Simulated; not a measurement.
# Charge state 0 of O_i (6-fold void) in Na2WO4 (Fd-3m), part 2 of 2

One charge state (0) of a self-interstitial in Na2WO4 (Fd-3m), run in a cell of 56 host atoms with 1 O put in.

Plane-wave PAW DFT, PBEsol; relaxation and single points of a defect supercell.

So far. Step 2 (Geometry, PBEsol): Among the atoms that came to bonding distance: O31–O57 1.51 Å (from 1.99).

**3. Levels and charges at this geometry**

Level of this step: plane-wave PAW DFT, PBEsol; single point of a neutral defect supercell on the structure relaxed with PBEsol.

Defect states can disperse in a cell of this size, so the energy is taken again at a 2×2×2 shifted mesh, on the relaxed structure. This run also reports how far each state near the gap is spread.

The sampling is now a 2×2×2 shifted mesh.

Contents of q0.point/input.yaml:

```yaml
crystal:
  checkpoint: "../q0.relax.run"
  host: checkpoint
basis:
  ecutwfc: 420
  xc_grid: 2
hamiltonian:
  xc: pbesol
kpoints:
  mp_grid: { grid: [2, 2, 2], shift: [0.5, 0.5, 0.5] }
scf:
  occupations: { method: fermi_dirac, width: 0.01 }
  max_iter: 100
output:
  forces: true
  eigenvalues: true
  charged_corrections:
    epsilon: 2.87
    static_epsilon: 6.09
    defect_position: [0.625, 0.398085, 0.351915]
  eigenstates: { localisation: true }
  populations: true
  band_densities: [{ bands: [v1, v1] }, { bands: [c1, c1] }]
  write_density: true
  write_potential: true
  volumetric_format: npy
  elf: true
checkpoint:
  read: "../q0.relax.run"
  write: "../q0.point.run"
  compress: false
  write_wavefunctions: false
  write_every: 100000
```

On the command line:

```
> dft run input.yaml --threads 4 --pin off --max-ram 7536MiB --backend cpu --events-out ev --progress --plain --runs-dir out
```

Numbers of over 12 decimals in the logs are rounded to 6 here.

Output:

```text
[...]
crystal.checkpoint: the structure is that of <dir>, a `relax` run, at its step 13: its result, under pbesol at a charge of 0 e; 57 atoms read, 0 with a starting moment; crystal.structure_sha256 for this input is
[...]
Crystal: 57 atoms, lattice volume = 755.835 Å³
Basis set: ecut = 420 eV, 14771 PW (Γ), exchange–correlation on 128×128×128 points (8 copies of the dense FFT grid, shifted against one another)
Bands: 284, of which v1, the nominal top of the filled ones, is band 227 counted from 1 (226 counted from 0)
Symmetry: 1 space group operations
[...]
k-points: 4 of 8 (time reversal used)
[...]
Stability of the state it starts from, as read at its close in the unpolarized treatment: not read negative (Ritz values of 1 − χ₀K, real part plus size of imaginary part, from 1.1 to 1.2, by its mixing steps under no symmetry)
[...]
iter 1 solved again at ethr=4.83e-7 eV; its pass at ethr=3.10e-3 eV (dr2=2.20e-3 eV) is discarded
[...]
SCF iter   5: F=-124210.209790 eV  HF=-124210.209790 eV  |F-HF|=6.27e-9  |Δ(HF+E_count)|=   5.88e-9  Δρ=2.67e-6  dr2=6.16e-8  ethr=2.20e-11  ⟨swp⟩=7.5  Hψ=7072  notcnv=0
SCF 1 converged in 5 iterations: F = -124210.209790 eV  dr2 = 6.16e-8
[...]
SCF converged after 5 iterations
Free energy (F): -124210.209790 eV
[...]
Internal energy: -124210.209790 eV  (E = F + TS)
E sigma→0 (E₀):  -124210.209790 eV
Fermi energy:    7.336584 eV
[...]
--- Forces (eV/Å), atoms counted from 1 ---
  atom   1  Na    -0.00127256     0.00015151    -0.00019298
  atom   2  Na    -0.00031530    -0.00018893     0.00054971
  [... 5 atoms left out ...]
  atom   8  Na     0.00037105    -0.00035006    -0.00052195
  [... 10 atoms left out ...]
  atom  19  W     -0.00349864    -0.00669943    -0.00345478
  [... 4 atoms left out ...]
  atom  24  W      0.00110638     0.00091245     0.00742467
  [... 6 atoms left out ...]
  atom  31  O     -0.00498879    -0.01152671    -0.01251266
  [... 3 atoms left out ...]
  atom  35  O     -0.00024714     0.00011907     0.00152423
  [... 3 atoms left out ...]
  atom  39  O      0.00472951     0.00414250     0.00564551
  [... 7 atoms left out ...]
  atom  47  O     -0.00235992     0.00105372    -0.00227372
  [... 4 atoms left out ...]
  atom  52  O      0.00517668     0.00004378    -0.00228855
  atom  53  O     -0.00230762    -0.00051171    -0.00018994
  [... 3 atoms left out ...]
  atom  57  O      0.00238592     0.01540707     0.00663021
  max |Σ_I F_I| component: 1.55e-4 eV/Å
--- Band table (eV) ---
[...]
[... further k-points left out ...]
--- Löwdin populations: 57 sites ---
  site symbol       q [e]
     0     Na      8.2643
     1     Na      8.2636
  [... 5 atoms left out ...]
     7     Na      8.2628
  [... 10 atoms left out ...]
    18      W     12.2287
  [... 4 atoms left out ...]
    23      W     12.2641
  [... 6 atoms left out ...]
    30      O      6.4261
  [... 3 atoms left out ...]
    34      O      6.6886
  [... 3 atoms left out ...]
    38      O      6.7297
  [... 7 atoms left out ...]
    46      O      6.7450
  [... 4 atoms left out ...]
    51      O      6.7258
    52      O      6.7393
  [... 3 atoms left out ...]
    56      O      6.4269
  spilling = 0.004578 (of n_electrons = 454.000000)
--- Band densities, each state counted as filled ---
  window                                       electrons  max residual (eV)  cut levels
  bands: [v1, v1]                               2.000000             2.1e-9           0
  bands: [c1, c1]                               2.000000             2.9e-5           0
```

It took 59 s on 4 threads of Arm Neoverse V1, shared host; peak memory 3.9 GiB.

In the SCF lines HF is the Harris–Foulkes energy and dr2 the Hartree energy of the density residual, in eV; the loop may stop once dr2 is under the threshold and the program's other checks hold. Hψ counts applications of the Hamiltonian.

Under PBEsol at a 2×2×2 shifted mesh the largest force component on this structure is 0.02 eV/Å.

States next to the filling edge at the first k-point, on the run's own zero (eigenstates.tsv). The participation number counts the atoms that a state is spread over, of 57; bands count from 0.

```tsv
spin	band	energy (eV)	occupation	participation	largest share on	share
both	221	4.389	2.00	23.6	O49	0.09
both	222	4.410	2.00	29.2	O40	0.06
both	223	4.434	2.00	26.7	O49	0.07
both	224	4.452	2.00	22.2	O52	0.12
both	225	4.535	2.00	9.7	O27	0.18
both	226	5.376	2.00	3.3	O57	0.39
both	227	9.293	0.00	3.4	W19	0.51
both	228	9.324	0.00	4.5	O57	0.33
both	229	9.715	0.00	15.8	W19	0.20
both	230	9.751	0.00	15.9	W23	0.15
both	231	9.780	0.00	16.7	W20	0.13
```

Under PBEsol at the first k-point of a 2×2×2 shifted mesh, the highest filled state is spread over 3 of 57 atoms, and the lowest empty one, 3.92 eV above it, is spread over 3 of 57 atoms.

Löwdin populations of the atoms near the centre, and their excess over far atoms of the same element, which can also hold differences between inequivalent host sites (the log counts sites from 0):

```tsv
atom	distance from the centre (Å)	electrons	excess
O57	1.34	6.427	-0.309
W24	2.01	12.264	-0.003
W19	2.02	12.229	-0.038
O52	2.07	6.726	-0.010
O53	2.25	6.739	0.003
O39	2.30	6.730	-0.006
O47	2.33	6.745	0.009
O35	2.45	6.689	-0.047
```

Smooth density of the highest filled band in the bc plane at fractional x = 0.625, through the centre, with atoms of Na and O within 0.45 Å of it.

Ten steps, logarithmic in the rise over the least value, from '_' (0.00 × 1e-1 Å⁻³) to '@' (9.01 × 1e-1 Å⁻³), each cell a mean:
```
________________....________________________________
____....____________________________________________
______..____________________________________________
______::..__________________________________________
____________________________________________________
____________________________________________________
____________________________________________________
____________________________________________________
____________________________________________________
____________________________________________________
____________________________________________________
____________________________________________________
____________________________________________________
________..____________________..____________________
______....____________________......________________
____....________........__________..________________
________________::--==--..__________________________
________________--**%%**::__________________________
__________....__::##@@%%==::________________________
________..::====::==**##**--..______________________
________..==**%%**..::====::________________________
________..==##@@%%==..__..__________________________
__________::==++##++::______________________________
______________::==--..______________________________
```
Columns run along b (9.1 Å), rows up along c (9.1 Å). Atoms in or near the plane, at fractional coordinates: Na at (0.38, 0.86), Na at (0.87, 0.38), Na at (0.12, 0.63), Na at (0.65, 0.12), O at (0.30, 0.09), O at (0.86, 0.64), O at (0.13, 0.37), O at (0.64, 0.87), O at (0.39, 0.61), O at (0.90, 0.12), O at (0.11, 0.88), O at (0.62, 0.39), O at (0.41, 0.21).

Smooth density of the lowest empty band in the bc plane at fractional x = 0.625, through the centre, with atoms of Na and O within 0.45 Å of it.

Ten steps, logarithmic in the rise over the least value, from '0' (0.00 Å⁻³) to '9' (0.23 Å⁻³), each cell a mean:
```
00000001111100000000000000
00000000000000000000000000
00000000001000000000000000
00110000000000000000000000
00000000000000000000000000
00000000000000000001100000
00000000000000000000000000
00000000000000000000000000
00000000000000000000000000
00000000000000000000000000
00000000000000000000000000
00000000000000000000000000
01100000000000000000000000
01233200000000000100000000
01498400000000000100000000
01588345300000000000000000
00243688621100000000000000
00004899724411000000000000
00004798547642100000000000
00002565235652100000000000
00000125522332101000000000
00000147631221000000000000
00000024542111000000000000
00000012332110000000000000
```
Columns run along b (9.1 Å), rows up along c (9.1 Å). Atoms in or near the plane, at fractional coordinates: Na at (0.38, 0.86), Na at (0.87, 0.38), Na at (0.12, 0.63), Na at (0.65, 0.12), O at (0.30, 0.09), O at (0.86, 0.64), O at (0.13, 0.37), O at (0.64, 0.87), O at (0.39, 0.61), O at (0.90, 0.12), O at (0.11, 0.88), O at (0.62, 0.39), O at (0.41, 0.21).

Valence density in the bc plane at fractional x = 0.625, through the centre, with atoms of Na and O within 0.45 Å of it. It is the smooth field of the valence electrons, not physical close to the nuclei.

Values in e/Å³, 13 rows by 16 columns, each cell a mean:
```
 0  2  2  0  0  0  1  0  0  1  1  0  0  0  0  0
 1  4  4  1  0  5 12  1  0  3  6  2  0  0  0  0
 0  1  1  0  0  2  4  0  0  1  2  1  0  0  0  0
 0  1  1  0  0  0  0  0  0  0  0  0  0  1  1  0
 0  8 11  1  0  2  4  1  0  0  0  0  1  4  5  1
 0  2  3  0  0  2  4  1  0  0  0  0  0  1  1  0
 0  0  0  0  0  0  0  0  0  1  1  0  0  0  0  0
 0  2  3  1  0  0  0  0  1  4  4  1  0  6  9  1
 0  2  4  1  0  0  0  0  0  2  2  0  0  4  6  1
 0  0  0  0  0  1  3  2  0  0  0  0  0  0  0  0
 0  0  0  0  1  1  4  3  0  1  5  1  0  1  2  1
 0  0  0  1  5  4  1  0  0  3 13  3  0  2  6  2
 0  0  0  0  2  2  0  0  0  0  1  0  0  0  1  1
```
Columns run along b (9.1 Å), rows up along c (9.1 Å). Atoms in or near the plane, at fractional coordinates: Na at (0.38, 0.86), Na at (0.87, 0.38), Na at (0.12, 0.63), Na at (0.65, 0.12), O at (0.30, 0.09), O at (0.86, 0.64), O at (0.13, 0.37), O at (0.64, 0.87), O at (0.39, 0.61), O at (0.90, 0.12), O at (0.11, 0.88), O at (0.62, 0.39), O at (0.41, 0.21).

**4. Results**

```json
{
 "charge": "0",
 "total moment": "none, the run has no spin polarisation",
 "energy gained in the first finished relaxation of this state as set up": "4.82 eV, from the start as set up",
 "largest displacement from the places given at the start": "1.34 Å",
 "neighbours of O57": "O 1.51, W 1.97, Na 2.25, Na 2.49, O 2.53, O 2.71 Å",
 "highest filled state at the first k-point": "spread over 3 of 57 atoms",
 "lowest empty state at the first k-point": "3.92 eV above it, spread over 3 of 57 atoms"
}
```

At charge 0 the cell relaxes by 4.82 eV from its start (a figure that depends in part on that start) in its first finished relaxation; after the last one (PBEsol) atoms stand up to 1.34 Å from the places given at the start; at the first k-point the highest filled state is spread over 3 of 57 atoms and the lowest empty one lies 3.92 eV above it. The energy fell by 4.818 eV from the randomly displaced start; against the sites as typed, O57 ends farthest off, by 1.34 Å, once the mean shift is taken out. O57 ends 1.34 Å from where it was put, so the defect's name tells the start alone. Limits: PBEsol makes the gap too small and tends to spread out bound carriers; spin–orbit coupling, which can matter with heavy atoms, is left out.

[Logs are printed without paths, hosts, clocks, repeated set-up lines and the standing remarks that a program may print on its own settings, such as how far it seeks lower states.]

[Hosts, paths, dates, database ids (printed as entryN), source tags and the programs' standing remarks are cut or masked in the printed files.]

[A defect's name tells the site on which it was built; relaxed atoms can leave that site.]

[For some hosts the program warned that the k-mesh of the response run may be too coarse for force constants and the static dielectric constant; such warnings are not shown here.]
